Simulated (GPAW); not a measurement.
# Si K ELNES/XANES of Sc on a Y site in YSi2Rh3 from DFT, part 3 of 3

What would an atomic-resolution core-loss or X-ray measurement see at and around this defect? System: Sc on a Y site in YSi2Rh3.

GPAW 26.7.0; X-ray absorption from dipole matrix elements to empty bands, plane-wave PAW PBE.

So far. Step 7 (Spectrum with XCH, Si atom 14): Main maxima below 24 eV (height): 0.9 eV (1.15), 3.9 eV (2.02), 8.9 eV (1.12) and 19.3 eV (0.85). A K edge sees empty p states on the absorber. Step 7 (Spectrum with XCH, Si atom 14): The total-energy difference is 1851.69 eV. One term is added: -14.97 eV, since the hole is spin-paired here and a spin-polarised one costs that much less in the free atom (computed apart). The photon energy is then 1836.72 eV. The tabulated edge of the element is 1839 eV.

## (8) Spectrum with XCH, Si atom 18

The holes are 6.6 Å apart. The excited electron is kept in the cell, where it fills the lowest empty states and screens the hole. After the field has converged, empty bands are computed with the density fixed and the dipole matrix elements are summed.

The absorber has 2 Rh at 2.35 Å, 2 Rh at 2.41 Å and 2 Rh at 2.46 Å (distorted trigonal prismatic; 3.0 Å from the defect atom).

xas.py reads:

```python
import numpy as np
from ase import Atoms
from ase.parallel import parprint, paropen
from gpaw import GPAW, PW, FermiDirac, Mixer, MixerDif, setup_paths
from gpaw.test import gen
setup_paths.insert(0, '.')
gen('Si', name='fch1s', xcname='PBE', corehole=(1, 0, 1), write_xml=True)
from gpaw.mpi import world
world.barrier()

atoms = Atoms('Rh9ScY2Si6',
    cell=[[5.47193771, 0, 3.60373789],
     [-2.73596885, 4.73883706, 3.60373789],
     [-2.73596885, -4.73883706, 3.60373789]],
    scaled_positions=[[0.5, 0, 0],
     [0.8466679, 0.3458214, 0.3458214],
     [0.1533321, 0.6541786, 0.6541786],
     [0.3458221, 0.3458224, 0.846668],
     [0.6541779, 0.6541776, 0.153332],
     [0, 0, 0.5],
     [0, 0.5, 0],
     [0.3458221, 0.846668, 0.3458224],
     [0.6541779, 0.153332, 0.6541776],
     [0, 0, 0],
     [0.3320991, 0.3320991, 0.3320991],
     [0.6679009, 0.6679009, 0.6679009],
     [0, 0.3167463, 0.6832537],
     [0.3167448, 0.6832551, 0.0000009],
     [0.6832552, 0.9999991, 0.3167449],
     [0.3167448, 0.0000009, 0.6832551],
     [0.6832552, 0.3167449, 0.9999991],
     [0, 0.6832537, 0.3167463]],
    pbc=True)
atoms.calc = calc = GPAW(legacy_gpaw=True, mode=PW(400, force_complex_dtype=True), xc='PBE', setups={17: 'fch1s'},
    kpts={'size': (3, 3, 3), 'gamma': True}, occupations=FermiDirac(0.1),
    charge=-1, mixer=Mixer(0.1, 5, 50), maxiter=150,
    convergence={'density': 0.0001, 'eigenstates': 1e-6}, txt='scf.txt')
energy = atoms.get_potential_energy() + calc.get_reference_energy()
ef = calc.get_fermi_level()
out = dict(energy=energy, fermi=ef, forces=atoms.get_forces().tolist())
parprint(f'all-electron energy {energy:.4f} eV, Fermi level {ef:.4f} eV')
ev = np.array([[calc.get_eigenvalues(k, s) for k in range(len(calc.get_ibz_k_points()))] for s in range(calc.get_number_of_spins())])
out['homo'], out['lumo'], out['counts'] = ev[ev < ef].max(), ev[ev > ef].min(), sorted(set((ev < ef).sum((0, 2)).tolist()))
out['filled'] = (ev[:, 0] < ef).sum(1).tolist()

from ase.units import Ha
from gpaw.xas import dipole_matrix_elements
nb = int(calc.get_number_of_electrons() / 2) + 192
top, nb = nb, nb + 8 + nb // 12
nscf = calc.fixed_density(kpts={'size': (4, 4, 4), 'gamma': True}, nbands=nb,
    convergence={'bands': top, 'eigenstates': 5e-3}, maxiter=60, txt='nscf.txt')
cell = atoms.cell.array
ops = [cell.T @ U.T @ np.linalg.inv(cell.T) for U in nscf.wfs.kd.symmetry.op_scc]
E = np.arange(-6, 28, 0.1)
fwhm = np.interp(E, [4, 25], [0.9, 3.5])
Y, X, zero, highest = 0, 0, 1e9, 1e9
for spin in range(nscf.get_number_of_spins()):
    wfs = nscf.wfs
    mine = wfs.bd.get_slice()  # this rank's bands
    A = dipole_matrix_elements(wfs.setups[17])
    eps = np.zeros((wfs.kd.nibzkpts, nb))
    d = np.zeros((3, A.shape[1], wfs.kd.nibzkpts, nb), complex)
    for kpt in wfs.kpt_u:
        if kpt.s == spin and 17 in kpt.P_ani:
            eps[kpt.k, mine] = kpt.eps_n * Ha
            d[:, :, kpt.k, mine] = (kpt.weight * wfs.nspins / 2) ** 0.5 * np.inner(A, kpt.P_ani[17])
    world.sum(eps)
    world.sum(d)
    T = np.einsum('amkn,bmkn->abkn', d, d.conj()).real
    T = sum(np.einsum('ai,ijkn,bj->abkn', R, T, R) for R in ops) / len(ops)
    empty = eps > ef
    zero, highest = min(zero, eps[empty].min()), min(highest, eps[:, top - 1].min())
    lines = [(eps, T, empty)] if spin == 0 else lines + [(eps, T, empty)]
for eps, T, empty in lines:
    f = np.einsum('aakn->akn', T).reshape(3, -1)
    x = eps.ravel() - zero
    w = np.interp(x, E, fwhm) / 2.35482
    g = np.exp(-0.5 * ((E[:, None] - x) / w) ** 2) / (w * (2 * np.pi) ** 0.5)
    Y = Y + (f * empty.ravel()) @ g.T
    X = X + (f * ~empty.ravel()) @ g.T
out.update(E=E.round(2).tolist(), xas=Y.tolist(), xes=X.tolist(), zero=zero, valid=highest - zero, nk=len(eps), nb=nb)
for i in range(0, len(E), 10):
    parprint(f'{E[i]:7.2f}', *(f'{v:10.3e}' for v in Y[:, i]))
import json
with paropen('out.json', 'w') as f:
    json.dump(out, f)
```

Run with:

```
$ OMP_NUM_THREADS=1 mpirun -n 4 gpaw python xas.py
```

Numbers of over 12 decimals in the logs are rounded to 6 here.

What it wrote:

```text
Input parameters:
  charge: -1
  convergence: {density: 0.0001,
                eigenstates: 1e-06}
  kpts: {gamma: True,
         size: (3, 3, 3)}
  maxiter: 150
  mixer: {backend: pulay,
          beta: 0.1,
          method: separate,
          nmaxold: 5,
          weight: 50}
  mode: {ecut: 400.0,
         force_complex_dtype: True,
         name: pw}
  occupations: {fixmagmom: False,
[...]
*p    :     0.471994
*d    :     0.000000
--------------------------------

Diagonalizing with gridspacing h=0.050

state   all-electron     PAW
-------------------------------
3s:      -0.832019    -0.832268
3p:      -0.528006    -0.528057
*d:                   -0.145245
*f:                   -0.019937
-------------------------------
all-electron energy -1421778.6114 eV, Fermi level 10.3208 eV
[...]
26.00  3.848e-06  3.737e-06  2.416e-06
  27.00  3.950e-06  3.952e-06  2.609e-06
[key lines of the parts left out:]
Converged after 18 iterations.
Dipole moment: (0.000000, 0.045110, 0.000000) |e|*Ang
Free energy:   -138.622761
Fermi level: 10.32083
```

Run time: 3.5 min. Hardware: 4 MPI ranks of Intel Xeon Platinum 8488C (Sapphire Rapids), shared host; peak memory 0.66 GiB; 14 min of CPU time.

The Si K spectrum, Si atom 18, excited-electron core hole (neutral cell) (energy from the lowest empty level; intensity scaled to a mean of 1 over the first 20 eV):

```tsv
E (eV)	isotropic	ε ∥ x	ε ∥ y	ε ∥ z
-2.0	0.00	0.00	0.00	0.00
-1.5	0.00	0.00	0.00	0.00
-1.0	0.00	0.00	0.00	0.00
-0.5	0.08	0.05	0.10	0.08
0.0	0.48	0.41	0.63	0.40
0.5	1.03	1.24	1.24	0.61
1.0	1.14	1.61	1.13	0.67
1.5	1.04	1.37	0.91	0.84
2.0	1.08	1.36	1.07	0.82
2.5	1.35	1.78	1.37	0.90
3.0	1.53	1.81	1.78	1.00
3.5	1.87	1.89	2.68	1.03
4.0	2.00	2.20	2.79	1.02
4.5	1.75	2.49	1.85	0.93
5.0	1.45	2.18	1.36	0.81
5.5	1.07	1.49	1.06	0.66
6.0	0.83	1.06	0.84	0.60
6.5	0.78	0.85	0.83	0.64
7.0	0.79	0.76	0.85	0.75
7.5	0.84	0.69	0.81	1.02
8.0	0.96	0.64	0.80	1.45
8.5	1.08	0.61	0.81	1.83
9.0	1.12	0.58	0.78	1.99
9.5	1.09	0.55	0.73	1.98
10.0	1.04	0.51	0.71	1.90
10.5	0.99	0.50	0.72	1.77
11.0	0.94	0.53	0.74	1.56
11.5	0.88	0.60	0.76	1.28
12.0	0.81	0.67	0.76	1.01
12.5	0.76	0.73	0.73	0.81
13.0	0.73	0.78	0.69	0.72
13.5	0.73	0.81	0.67	0.71
14.0	0.75	0.83	0.68	0.73
14.5	0.76	0.83	0.70	0.76
15.0	0.77	0.81	0.72	0.78
15.5	0.77	0.76	0.75	0.79
16.0	0.77	0.72	0.77	0.81
16.5	0.77	0.68	0.79	0.86
17.0	0.79	0.66	0.80	0.91
17.5	0.81	0.67	0.80	0.95
18.0	0.82	0.70	0.83	0.95
18.5	0.84	0.75	0.86	0.90
19.0	0.85	0.80	0.92	0.82
19.5	0.85	0.86	0.97	0.72
20.0	0.84	0.90	1.00	0.62
20.5	0.82	0.93	0.99	0.53
21.0	0.79	0.94	0.96	0.47
21.5	0.76	0.93	0.90	0.44
22.0	0.73	0.91	0.84	0.43
22.5	0.70	0.87	0.79	0.44
23.0	0.68	0.83	0.75	0.45
23.5	0.66	0.80	0.72	0.46
24.0	0.65	0.77	0.70	0.47
24.5	0.64	0.75	0.70	0.47
25.0	0.63	0.74	0.70	0.47
25.5	0.64	0.74	0.71	0.46
26.0	0.65	0.74	0.72	0.47
26.5	0.66	0.75	0.74	0.48
27.0	0.68	0.76	0.76	0.50
27.5	0.70	0.78	0.78	0.54
```

Main maxima below 24 eV (height): 0.9 eV (1.15), 3.9 eV (2.02), 8.9 eV (1.12) and 19.3 eV (0.85). 

The total-energy difference is 1851.69 eV. With the free-atom term of -14.97 eV for this edge, the photon energy is 1836.72 eV.

## (9) The sites side by side

```tsv
atom	surroundings	onset shift (eV)	energy of the highest intensity below 16 eV
14	2 Rh at 2.35 Å, 2 Rh at 2.41 Å and 2 Rh at 2.46 Å (distorted trigonal prismatic; 3.0 Å from the defect atom)	+0.00	3.9
18	2 Rh at 2.35 Å, 2 Rh at 2.41 Å and 2 Rh at 2.46 Å (distorted trigonal prismatic; 3.0 Å from the defect atom)	+0.00	3.9
```

On one energy scale, from the first site's zero:

```tsv
E (eV)	atom 14	atom 18
-2.0	0.00	0.00
-1.0	0.00	0.00
0.0	0.48	0.48
1.0	1.14	1.14
2.0	1.08	1.08
3.0	1.53	1.53
4.0	2.00	2.00
5.0	1.45	1.45
6.0	0.83	0.83
7.0	0.79	0.79
8.0	0.96	0.96
9.0	1.12	1.12
10.0	1.04	1.04
11.0	0.94	0.94
12.0	0.81	0.81
13.0	0.73	0.73
14.0	0.75	0.75
15.0	0.77	0.77
16.0	0.77	0.77
17.0	0.79	0.79
18.0	0.82	0.82
19.0	0.85	0.85
20.0	0.84	0.84
21.0	0.79	0.79
22.0	0.73	0.73
23.0	0.68	0.68
24.0	0.65	0.65
25.0	0.63	0.63
26.0	0.65	0.65
27.0	0.68	0.68
```

## (10) Results

| Property | Result |
| --- | --- |
| absorber and edge | Si K, atom 14 of the ground-state input (counted from 1) |
| surroundings | 2 Rh at 2.35 Å, 2 Rh at 2.41 Å and 2 Rh at 2.46 Å (distorted trigonal prismatic; 3.0 Å from the defect atom) |
| highest intensity below 16 eV | 3.9 eV above the zero, height 2.02 |
| photon energy of the zero, with the added terms | 1836.7 eV (raw 1851.7 eV; uncertain by a few eV) |

In words: The Si K edge of atom 14, with 2 Rh at 2.35 Å, 2 Rh at 2.41 Å and 2 Rh at 2.46 Å (distorted trigonal prismatic; 3.0 Å from the defect atom), has its highest intensity of the first 16 eV at 3.9 eV above the zero, near 1841 eV in photon energy (uncertain by a few eV), 2.0 times the mean level of the first 20 eV (Gaussian full width 0.9 eV up to 4 eV, rising linearly to 3.5 eV at 25 eV). The Si K spectra of the 2 sites differ in shape by up to 0 % r.m.s. after the best shift, and their zeros spread over 0.00 eV. The sites prove equivalent by symmetry, so this is no comparison of near and far. At the Si K edge of atom 14 polarisation matters most near 3.8 eV, where the curves differ by 1.7 on this scale. In so small a cell the defects form an ordered array, and no site is far from one. The mesh is coarse (0.24 Å⁻¹ between points), so small maxima may be mesh ripples. Lifetime broadening is put in by hand, and intensities beyond about 20 eV depend on it and on the partial waves; weight that the partial waves miss at high energy is lost.

[Banner, clock and machine lines of the logs are left out without a mark of their own.]

[Logs are printed without paths, hosts, clocks, repeated set-up lines and the standing remarks that a program may print on its own settings, such as how far it seeks lower states.]

[Hosts, paths, dates, database ids (printed as entryN), source tags and the programs' standing remarks are cut or masked in the printed files.]

[Lists of maxima count a maximum above −3 eV only where it reaches 4 % of the highest in the window and stands out from its surroundings by 2 % of it (1.5 % where it reaches 55 %); shoulders and weaker maxima are passed over, and of the rest the first, up to two pre-edge ones and the few strongest are named.]
